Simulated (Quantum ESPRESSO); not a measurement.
# ZrS2 (P-3m1): phonons by level of theory

Wanted: the same phonon run on ZrS2 (P-3m1) at several levels.

Method: DFT LDA, scalar-relativistic, plane waves, PseudoDojo norm-conserving pseudopotentials, in Quantum ESPRESSO 7.5.

The experiments to compare with:

For ZrS2, trigonal layered 1T (bulk crystal), “High temperature equilibrium of 3D and 2D chalcogenide perovskites” (2022, arxiv:2212.01429) quotes earlier work: lattice constant a 3.663 Å [Literature value quoted for comparison; measurement temperature not given]; lattice constant c 5.821 Å [Literature value quoted for comparison; measurement temperature not given].

For ZrS2, 1T octahedral layered (bulk crystal), “Stress-Tuned Optical Transitions in Layered 1T-MX2 (M= Hf, Zr, Sn; X= S, Se) Crystals” (2022, arxiv:2210.12074) quotes earlier work: band gap (fundamental indirect gap, quoted from earlier experiment) 1.68 eV [Literature value; other experiments cited in the same table give 1.70 and 1.78 eV.].

For ZrS2, 1T trigonal (phase I) (commercial powder at ambient conditions), “Deviatoric stress-induced metallization, layer reconstruction and collapse of van der Waals bonded zirconium disulfide” (2024, pmc:11193816) gives, by Raman scattering, 532 nm: Raman mode (Eg in-plane) 248.8 cm⁻¹; Raman mode (A1g out-of-plane) 332.7 cm⁻¹ [Overlaps with a broad neighbouring peak at 312.7 cm-1].

Report form: the programs' logs are mostly left out.

## Step 1: Set-up

The structure is trigonal, space group P-3m1 (No. 164). Conventional cell: a = 3.691 Å, b = 3.691 Å, c = 6.041 Å, α = 90.00°, β = 90.00°, γ = 120.00°. Nearest to Zr lie 6 S at 2.57 Å. Nearest to S lie 3 Zr at 2.57 Å. Farther neighbours and most contacts between anions are not listed.

## Step 2: A first look

Before anything dear is run, a loose run with smearing shows whether this is a metal and how far the cell is from rest.

Input file probe.in:

```
&control
   calculation = 'scf'
   prefix = 'x'
   outdir = './tmp'
   pseudo_dir = './pseudo'
   tprnfor = .true.
   tstress = .true.
   verbosity = 'high'
/
&system
   ibrav = 0
   nat = 3
   ntyp = 2
   ecutwfc = 70.0
   occupations = 'smearing'
   smearing = 'gaussian'
   degauss = 0.01
/
&electrons
   conv_thr = 1.0d-07
   mixing_beta = 0.7
   electron_maxstep = 100
/
ATOMIC_SPECIES
 Zr     91.2240  Zr.upf
 S      32.0600  S.upf
CELL_PARAMETERS angstrom
     3.691382550    0.000000000    0.000000000
    -1.845691270    3.196831060    0.000000000
     0.000000000    0.000000000    6.041077010
ATOMIC_POSITIONS crystal
 Zr     0.000000000   0.000000000   0.000000000
 S      0.666666670   0.333333330   0.762090030
 S      0.333333330   0.666666670   0.237909970
K_POINTS automatic
 6 6 4 0 0 0
```

Command:

```
OMP_NUM_THREADS=1 mpirun -n 8 pw.x -nk 8 -in probe.in > probe.out
```

Elapsed: 5.2 s, on 8 MPI ranks of Arm Neoverse V1, shared host; 41 s of CPU time.

This step gave:

* volume per atom: 23.76 Å³
* pressure: -4.455 GPa
* gap on the k-mesh: 0.9484 eV

A gap of 0.95 eV opens on this mesh, so the crystal is taken as an insulator; the start stands at -4.5 GPa.

## Step 3: Relaxing the cell and atoms

The relaxation runs at a cutoff a fifth above that of the response, since stress converges more slowly with the basis than frequencies do. Forces and stress are brought to rest with tight thresholds.

Input file relax.in:

```
&control
   calculation = 'vc-relax'
   prefix = 'x'
   outdir = './tmp'
   pseudo_dir = './pseudo'
   tprnfor = .true.
   tstress = .true.
   forc_conv_thr = 2.0d-05
   etot_conv_thr = 1.0d-07
   nstep = 40
/
&system
   ibrav = 0
   nat = 3
   ntyp = 2
   ecutwfc = 84
   occupations = 'fixed'
   nbnd = 14
/
&electrons
   conv_thr = 1.0d-11
   mixing_beta = 0.7
   electron_maxstep = 100
/
&ions
/
&cell
   press_conv_thr = 0.2
/
ATOMIC_SPECIES
 Zr     91.2240  Zr.upf
 S      32.0600  S.upf
CELL_PARAMETERS angstrom
     3.691382550    0.000000000    0.000000000
    -1.845691270    3.196831060    0.000000000
     0.000000000    0.000000000    6.041077010
ATOMIC_POSITIONS crystal
 Zr     0.000000000   0.000000000   0.000000000
 S      0.666666670   0.333333330   0.762090030
 S      0.333333330   0.666666670   0.237909970
K_POINTS automatic
 9 9 4 0 0 0
```

Command:

```
OMP_NUM_THREADS=1 mpirun -n 8 pw.x -nk 8 -in relax.in > relax.out
```

Elapsed: 3.1 min, on 8 MPI ranks; 25 min of CPU time.

Relaxation path:

```csv
step,energy less that of the first step (eV),largest force (eV/Å),pressure (GPa),volume (Å³)
1,0.0000,0.2905,-4.51,71.29
2,-0.0374,0.0273,-2.20,69.66
3,-0.0499,0.2768,-0.09,68.13
4,-0.0533,0.2642,0.08,67.80
5,-0.0573,0.2176,0.08,67.47
6,-0.0616,0.1441,0.01,67.02
7,-0.0653,0.0430,-0.11,66.34
8,-0.0674,0.0135,-0.18,65.82
9,-0.0712,0.0713,-0.23,64.99
10,-0.0761,0.1125,-0.20,63.98
11,-0.0810,0.1244,-0.05,62.78
12,-0.0832,0.0761,-0.11,63.03
13,-0.0840,0.0061,-0.04,63.33
14,-0.0840,0.0006,0.00,63.30
15,-0.0840,0.0000,0.00,63.30
16,-0.0839,0.0000,0.00,63.30
```

```csv
"conventional cell, symmetrised",before,after,change
a (Å),3.691,3.596,-2.6 %
b (Å),3.691,3.596,-2.6 %
c (Å),6.041,5.653,-6.4 %
volume (Å³/atom),23.76,21.10,-11.2 %
```

The atoms that moved most (Å, as changes of fractional coordinates times the final cell):

```csv
atom,dx,dy,dz,length
S3,0.000,0.000,0.107,0.107
S2,0.000,0.000,-0.107,0.107
```

Final coordinates:

```cif
data_structure
_symmetry_space_group_name_H-M 'P 1'
_symmetry_Int_Tables_number 1
_cell_length_a 3.5961
_cell_length_b 3.5961
_cell_length_c 5.6525
_cell_angle_alpha 90.000
_cell_angle_beta 90.000
_cell_angle_gamma 120.000
_cell_volume 63.30
loop_
_atom_site_label
_atom_site_type_symbol
_atom_site_fract_x
_atom_site_fract_y
_atom_site_fract_z
_atom_site_occupancy
Zr1 Zr 0.00000 0.00000 0.00000 1
S2 S 0.66667 0.33333 0.74314 1
S3 S 0.33333 0.66667 0.25686 1
```

The last row of the table of steps is pw.x's closing run on a basis chosen anew for the final cell, so its energy can jump.

Read from the output:

| Property | Result |
| --- | --- |
| volume per atom | 21.10 Å³ |
| pressure | -0.002 GPa |
| gap on the k-mesh | 0.5065 eV |

The volume changes by -11.2 % from the cell with which this run began.

## Step 4: Self-consistent run for the response

Perturbation theory inherits every error of the wavefunctions, so the threshold is set near the limit of the arithmetic. With a gap, occupations are fixed, which also allows the response to an electric field.

Input file scf.in:

```
&control
   calculation = 'scf'
   prefix = 'x'
   outdir = './tmp'
   pseudo_dir = './pseudo'
   tprnfor = .true.
   tstress = .true.
/
&system
   ibrav = 0
   nat = 3
   ntyp = 2
   ecutwfc = 70.0
   occupations = 'fixed'
   nbnd = 14
/
&electrons
   conv_thr = 1.0d-12
   mixing_beta = 0.7
   electron_maxstep = 100
/
ATOMIC_SPECIES
 Zr     91.2240  Zr.upf
 S      32.0600  S.upf
CELL_PARAMETERS angstrom
     3.596063989    0.000000000    0.000000000
    -1.798031992    3.114282769    0.000000000
     0.000000000    0.000000000    5.652541887
ATOMIC_POSITIONS crystal
 Zr     0.000000000   0.000000000   0.000000000
 S      0.666666667   0.333333333   0.743139567
 S      0.333333333   0.666666667   0.256860433
K_POINTS automatic
 9 9 4 0 0 0
```

Command:

```
OMP_NUM_THREADS=1 mpirun -n 8 pw.x -nk 8 -in scf.in > scf.out
```

The job ended after 11 s (8 MPI ranks).

Read from the output:

| Property | Result |
| --- | --- |
| pressure | 0 GPa |

The cell stands at 0 GPa, close enough for phonons.

## Step 5: Linear response at Γ

At q = 0 one unit cell holds all displacements; symmetry groups them into irreducible representations that are solved one by one. The response to a field gives ε∞ and the Born charges, which polar modes need.

Input file ph.in:

```
phonons
&inputph
   prefix = 'x'
   outdir = './tmp'
   fildyn = 'g.dyn'
   tr2_ph = 1.0d-18
   epsil = .true.
/
0.000000000000 0.000000000000 0.000000000000
```

Command:

```
OMP_NUM_THREADS=1 mpirun -n 8 ph.x -nk 8 -in ph.in > ph.out
```

Elapsed: 4.5 min, on 8 MPI ranks; 36 min of CPU time.

Numbers from this step:

| Quantity | Value |
| --- | --- |
| miss of the charge sum rule | 0.08474 e |
| largest acoustic frequency at the zone centre before the sum rule | 0.77 cm⁻¹ |
| highest optical zone-centre mode (no LO-TO term) | 326.1 cm⁻¹ |
| lowest optical zone-centre mode | 163.8 cm⁻¹ |
| mean high-frequency dielectric constant | 11.85 |
| largest Born charge in size (third of the trace) | 5.572 e |

Born charge (rows field, columns displacement), before the sum rule (e), principal values of the symmetric part by kind of site:

```csv
atom,atoms with these values,low,middle,high,mean
Zr1,1,2.25,7.23,7.23,5.57
S2,2,-3.66,-3.66,-1.13,-2.82
```

In full for Zr1:

```
7.23 0.00 0.00
0.00 7.23 0.00
0.00 0.00 2.25
```

High-frequency dielectric tensor:

```
14.01  0.00  0.00
 0.00 14.01  0.00
 0.00  0.00  7.54
```

The acoustic modes at Γ come out as far as 0.8 cm⁻¹ from zero, where they should vanish, a small numerical error; the Born charges miss their sum rule by 0.085 e, too much: mesh or cutoff is short for the field response.

## Step 6: Zone-centre analysis

A rigid shift of the crystal must cost nothing, but grids and finite bases break this; the acoustic sum rule is imposed before the matrix is diagonalised again. With Born charges the intensities follow, and the static dielectric tensor.

Input file dynmat.in:

```
&input
   fildyn = 'g.dyn'
   asr = 'crystal'
   fileig = 'dynmat.eig'
   lperm = .true.
/
```

Command:

```
dynmat.x -in dynmat.in > dynmat.out
```

Elapsed: 0.46 s, on 1 thread.

This step gave:

* mean static dielectric constant: 39.24

Unit eigenvectors of the mass-weighted matrix after the sum rule; no LO-TO term. Modes at Γ, with each element's share of the kinetic energy:

```csv
mode,frequency (cm⁻¹),symmetry,Zr %,S %
1,0.0,acoustic,59,41
2,0.0,acoustic,59,41
3,0.0,acoustic,59,41
4,163.8,Eu,41,59
5,163.8,Eu,41,59
6,255.4,Eg,0,100
7,255.4,Eg,0,100
8,321.0,A1g,0,100
9,326.1,A2u,41,59
```

Displacements in mode 5 (163.8 cm⁻¹), the largest set to 1:
```
Zr1  0.70 -0.13  0.00
S2  -1.00  0.19  0.00
S3  -1.00  0.19  0.00
```

Displacements in mode 6 (255.4 cm⁻¹), the largest set to 1:
```
Zr1  0.00  0.00  0.00
S2   1.00 -0.08  0.00
S3  -1.00  0.08  0.00
```

Degenerate modes summed, no LO-TO term. Infrared lines, with heights relative to the strongest:

```csv
position (cm⁻¹),lines merged,label,"IR intensity, relative"
164,2,Eu,100
255,2,Eg,0.0
321,1,A1g,0.0
326,1,A2u,4.8
```

Static dielectric tensor (ions relaxed, fixed cell):

```
54.60  0.00  0.00
 0.00 54.60  0.00
 0.00  0.00  8.53
```

The rule moves no optical mode by more than 0.1 cm⁻¹.

## Step 7: The LO-TO splitting (1 0 0)

A longitudinal polar mode sets up a macroscopic field that stiffens it; the term hangs on the direction from which q goes to zero.

Input file dynmat.in:

```
&input
   fildyn = 'g.dyn'
   asr = 'crystal'
   fileig = 'dynmat.eig'
   q(1) = 1.0
   q(2) = 0.0
   q(3) = 0.0
/
```

Command:

```
dynmat.x -in dynmat.in > dynmat.out
```

Wall time 0.45 s (1 thread).

Read from the output:

```
highest mode moved by the LO-TO term : 323.3 cm⁻¹
```

Zone-centre frequencies as printed; negative means imaginary. Modes:

```csv
mode,frequency (cm⁻¹)
1,0
2,0
3,0
4,163.8
5,255.4
6,255.4
7,321
8,323.3
9,326.1
```

The field moves one mode, from 164 to 323 cm⁻¹; the others stay.

## Step 8: Modes along a direction of q (0 0 1)

Input file dynmat.in:

```
&input
   fildyn = 'g.dyn'
   asr = 'crystal'
   fileig = 'dynmat.eig'
   q(1) = 0.0
   q(2) = 0.0
   q(3) = 1.0
/
```

Command:

```
dynmat.x -in dynmat.in > dynmat.out
```

Elapsed: 0.45 s, on 1 thread.

Numbers from this step:

* highest mode moved by the LO-TO term: 346.7 cm⁻¹

Zone-centre frequencies as printed; negative means imaginary. Modes:

```csv
mode,frequency (cm⁻¹)
1,0
2,0
3,0
4,163.8
5,163.8
6,255.4
7,255.4
8,321
9,346.7
```

The field moves one mode, from 326 to 347 cm⁻¹; the others stay.

## Step 9: The LO-TO splitting (1 1 1)

Input file dynmat.in:

```
&input
   fildyn = 'g.dyn'
   asr = 'crystal'
   fileig = 'dynmat.eig'
   q(1) = 1.0
   q(2) = 1.0
   q(3) = 1.0
/
```

Command:

```
dynmat.x -in dynmat.in > dynmat.out
```

Wall time 0.45 s (1 thread).

Read from the output:

| Quantity | Value |
| --- | --- |
| highest mode moved by the LO-TO term | 340.3 cm⁻¹ |

Zone-centre frequencies as printed; negative means imaginary. Modes:

```csv
mode,frequency (cm⁻¹)
1,0
2,0
3,0
4,163.8
5,255.4
6,255.4
7,285.6
8,321
9,340.3
```

The field moves 2 modes; the highest of them now lies at 340 cm⁻¹, where the highest that moved away lay at 326.

## Step 10: Relaxing the cell and atoms, PBEsol, PseudoDojo NC

Each level has its own equilibrium cell, and frequencies belong to that cell.

The potential files change with the level, under the same file names as before.

This step: DFT PBEsol, scalar-relativistic, plane waves, PseudoDojo norm-conserving pseudopotentials (Quantum ESPRESSO 7.5).

Input file relax.in:

```
&control
   calculation = 'vc-relax'
   prefix = 'x'
   outdir = './tmp'
   pseudo_dir = './pseudo'
   tprnfor = .true.
   tstress = .true.
   forc_conv_thr = 2.0d-05
   etot_conv_thr = 1.0d-07
   nstep = 40
/
&system
   ibrav = 0
   nat = 3
   ntyp = 2
   ecutwfc = 79
   occupations = 'fixed'
   nbnd = 14
/
&electrons
   conv_thr = 1.0d-11
   mixing_beta = 0.7
   electron_maxstep = 100
/
&ions
/
&cell
   press_conv_thr = 0.2
/
ATOMIC_SPECIES
 Zr     91.2240  Zr.upf
 S      32.0600  S.upf
CELL_PARAMETERS angstrom
     3.596063989    0.000000000    0.000000000
    -1.798031992    3.114282769    0.000000000
     0.000000000    0.000000000    5.652541887
ATOMIC_POSITIONS crystal
 Zr     0.000000000   0.000000000   0.000000000
 S      0.666666667   0.333333333   0.743139567
 S      0.333333333   0.666666667   0.256860433
K_POINTS automatic
 12 12 6 0 0 0
```

Command:

```
OMP_NUM_THREADS=1 mpirun -n 8 pw.x -nk 8 -in relax.in > relax.out
```

Elapsed: 4.4 min, on 8 MPI ranks.

The steps of the relaxation:

```csv
step,energy less that of the first step (eV),largest force (eV/Å),pressure (GPa),volume (Å³)
1,0.0000,0.1399,2.33,63.30
2,-0.0079,0.0390,0.88,64.06
3,-0.0096,0.1166,0.16,64.55
4,-0.0106,0.1318,-0.10,64.84
5,-0.0117,0.1271,-0.23,65.12
6,-0.0132,0.1064,-0.30,65.46
7,-0.0148,0.0661,-0.30,65.90
8,-0.0163,0.0005,-0.16,66.50
9,-0.0168,0.0282,-0.05,66.75
10,-0.0173,0.0431,0.07,66.96
11,-0.0177,0.0327,0.12,67.08
12,-0.0178,0.0117,0.06,67.09
13,-0.0178,0.0019,0.02,67.08
14,-0.0178,0.0001,0.00,67.08
15,-0.0179,0.0001,0.00,67.08
```

```csv
"conventional cell, symmetrised",before,after,change
a (Å),3.596,3.627,+0.9 %
b (Å),3.596,3.627,+0.9 %
c (Å),5.653,5.886,+4.1 %
volume (Å³/atom),21.10,22.36,+6.0 %
```

The atoms that moved most (Å, as changes of fractional coordinates times the final cell):

```csv
atom,dx,dy,dz,length
S2,0.000,0.000,0.058,0.058
S3,0.000,0.000,-0.058,0.058
```

Final coordinates:

```
Zr S
1.0
     3.62743    0.00000    0.00000
    -1.81372    3.14145    0.00000
     0.00000    0.00000    5.88621
Zr S
1 2
Direct
  0.00000 0.00000 0.00000
  0.66667 0.33333 0.75301
  0.33333 0.66667 0.24699
```

This step gave:

```
volume per atom   : 22.36 Å³
pressure          : 0.003000 GPa
gap on the k-mesh : 0.7607 eV
```

The volume changes by +6.0 % from the cell with which this run began.

## Step 11: Ground state, PBEsol, PseudoDojo NC

Input file scf.in:

```
&control
   calculation = 'scf'
   prefix = 'x'
   outdir = './tmp'
   pseudo_dir = './pseudo'
   tprnfor = .true.
   tstress = .true.
/
&system
   ibrav = 0
   nat = 3
   ntyp = 2
   ecutwfc = 66.0
   occupations = 'fixed'
   nbnd = 14
/
&electrons
   conv_thr = 1.0d-12
   mixing_beta = 0.7
   electron_maxstep = 100
/
ATOMIC_SPECIES
 Zr     91.2240  Zr.upf
 S      32.0600  S.upf
CELL_PARAMETERS angstrom
     3.627431066    0.000000000    0.000000000
    -1.813715532    3.141447454    0.000000000
     0.000000000    0.000000000    5.886207350
ATOMIC_POSITIONS crystal
 Zr     0.000000000   0.000000000   0.000000000
 S      0.666666667   0.333333333   0.753008028
 S      0.333333333   0.666666667   0.246991972
K_POINTS automatic
 9 9 4 0 0 0
```

Command:

```
OMP_NUM_THREADS=1 mpirun -n 8 pw.x -nk 8 -in scf.in > scf.out
```

Elapsed: 11 s, on 8 MPI ranks.

This step gave:

```yaml
pressure: 0.007333 GPa
gap_on_the_k_mesh: 0.8026 eV
```

## Step 12: Zone-centre response, PBEsol, PseudoDojo NC

It starts from a fresh copy of the ground state of step 11.

ph.in is that of step 5.

Command:

```
OMP_NUM_THREADS=1 mpirun -n 8 ph.x -nk 8 -in ph.in > ph.out
```

Run time: 4.4 min. Hardware: 8 MPI ranks.

Read from the output:

- miss of the charge sum rule: 0.07112 e
- largest acoustic frequency at the zone centre before the sum rule: -6.87 cm⁻¹
- highest optical zone-centre mode (no LO-TO term): 323.3 cm⁻¹
- lowest optical zone-centre mode: 157.8 cm⁻¹
- mean high-frequency dielectric constant: 10.41
- largest Born charge in size (third of the trace): 5.426 e

Born charge (rows field, columns displacement), before the sum rule (e), principal values of the symmetric part by kind of site:

```csv
atom,atoms with these values,low,middle,high,mean
Zr1,1,1.96,7.16,7.16,5.43
S2,2,-3.62,-3.62,-0.98,-2.74
```

In full for Zr1:

```
7.16 0.00 0.00
0.00 7.16 0.00
0.00 0.00 1.96
```

The acoustic modes at Γ come out as far as 6.9 cm⁻¹ from zero, where they should vanish, a small numerical error; the Born charges miss their sum rule by 0.071 e, too much: mesh or cutoff is short for the field response.

## Step 13: Modes with the sum rule, PBEsol, PseudoDojo NC

Input file dynmat.in:

```
&input
   fildyn = 'g.dyn'
   asr = 'crystal'
   fileig = 'dynmat.eig'
   lperm = .true.
/
```

Command:

```
dynmat.x -in dynmat.in > dynmat.out
```

It took 0.46 s on 1 thread.

Read from the output:

```
highest optical zone-centre mode (no LO-TO term) : 323.2 cm⁻¹
lowest optical zone-centre mode                  : 157.6 cm⁻¹
mean static dielectric constant                  : 37.63
```

Unit eigenvectors of the mass-weighted matrix after the sum rule; no LO-TO term. The modes at Γ (shares of kinetic energy by element, %):

```csv
mode,frequency (cm⁻¹),symmetry,Zr %,S %
1,0.0,acoustic,59,41
2,0.0,acoustic,59,41
3,0.0,acoustic,59,41
4,157.6,Eu,41,59
5,157.6,Eu,41,59
6,250.2,Eg,0,100
7,250.2,Eg,0,100
8,312.7,A1g,0,100
9,323.2,A2u,41,59
```

With PBEsol and PseudoDojo NC the highest optical mode lies at 323 cm⁻¹, -0.9 % from the first level, in a cell 6.0 % larger.

## Step 14: A frozen mode, PBEsol, PseudoDojo NC

The atoms are moved along one mode, by 0.015 Å at most in any Cartesian component, and the restoring forces give its frequency without the response code: a check of the response kernel of this functional.

Input file frozen.in:

```
&control
   calculation = 'scf'
   prefix = 'x'
   outdir = './tmp'
   pseudo_dir = './pseudo'
   tprnfor = .true.
/
&system
   ibrav = 0
   nat = 3
   ntyp = 2
   ecutwfc = 66.0
   occupations = 'fixed'
   nbnd = 14
/
&electrons
   conv_thr = 1.0d-11
   mixing_beta = 0.7
   electron_maxstep = 100
/
ATOMIC_SPECIES
 Zr     91.2240  Zr.upf
 S      32.0600  S.upf
CELL_PARAMETERS angstrom
     3.627431066    0.000000000    0.000000000
    -1.813715532    3.141447454    0.000000000
     0.000000000    0.000000000    5.886207350
ATOMIC_POSITIONS crystal
 Zr     0.000000000   0.000000000   0.001791170
 S      0.666666667   0.333333333   0.750459698
 S      0.333333333   0.666666667   0.244443642
K_POINTS automatic
 9 9 4 0 0 0
```

Command:

```
OMP_NUM_THREADS=1 mpirun -n 8 pw.x -nk 8 -in frozen.in > frozen.out
```

The job ended after 11 s (8 MPI ranks).

Read from the output:

```yaml
gap_on_the_k_mesh: 0.8072 eV
frequency_from_the_forces: 323.3 cm⁻¹
frequency_from_linear_response: 323.2 cm⁻¹
```

The forces give 323.3 cm⁻¹ against 323.2 cm⁻¹ from linear response after the sum rule.

## Step 15: Check by a frozen phonon, PBEsol, PseudoDojo NC

Changes to frozen.in since step 14:

```diff
@@ -28,5 +28,5 @@
 ATOMIC_POSITIONS crystal
- Zr     0.000000000   0.000000000   0.001791170
- S      0.666666667   0.333333333   0.750459698
- S      0.333333333   0.666666667   0.244443642
+ Zr     0.004233104   0.002652210   0.000000000
+ S      0.660644475   0.329559266   0.753008028
+ S      0.327311142   0.662892599   0.246991972
 K_POINTS automatic
```

The job ended after 30 s (8 MPI ranks; 4 min of CPU time).

Read from the output:

```yaml
gap_on_the_k_mesh: 0.8100 eV
frequency_from_the_forces: 158.9 cm⁻¹
frequency_from_linear_response: 157.6 cm⁻¹
```

The forces give 158.9 cm⁻¹ against 157.6 cm⁻¹ from linear response after the sum rule.

(Part 1 of 3 ends here.)

[Host names and launcher messages were left out of these logs when they were recorded.]

[Logs are printed without paths, hosts, clocks, repeated set-up lines and the standing remarks that a program may print on its own settings, such as how far it seeks lower states.]

[Hosts, paths, dates, database ids (printed as entryN), source tags and the programs' standing remarks are cut or masked in the printed files.]
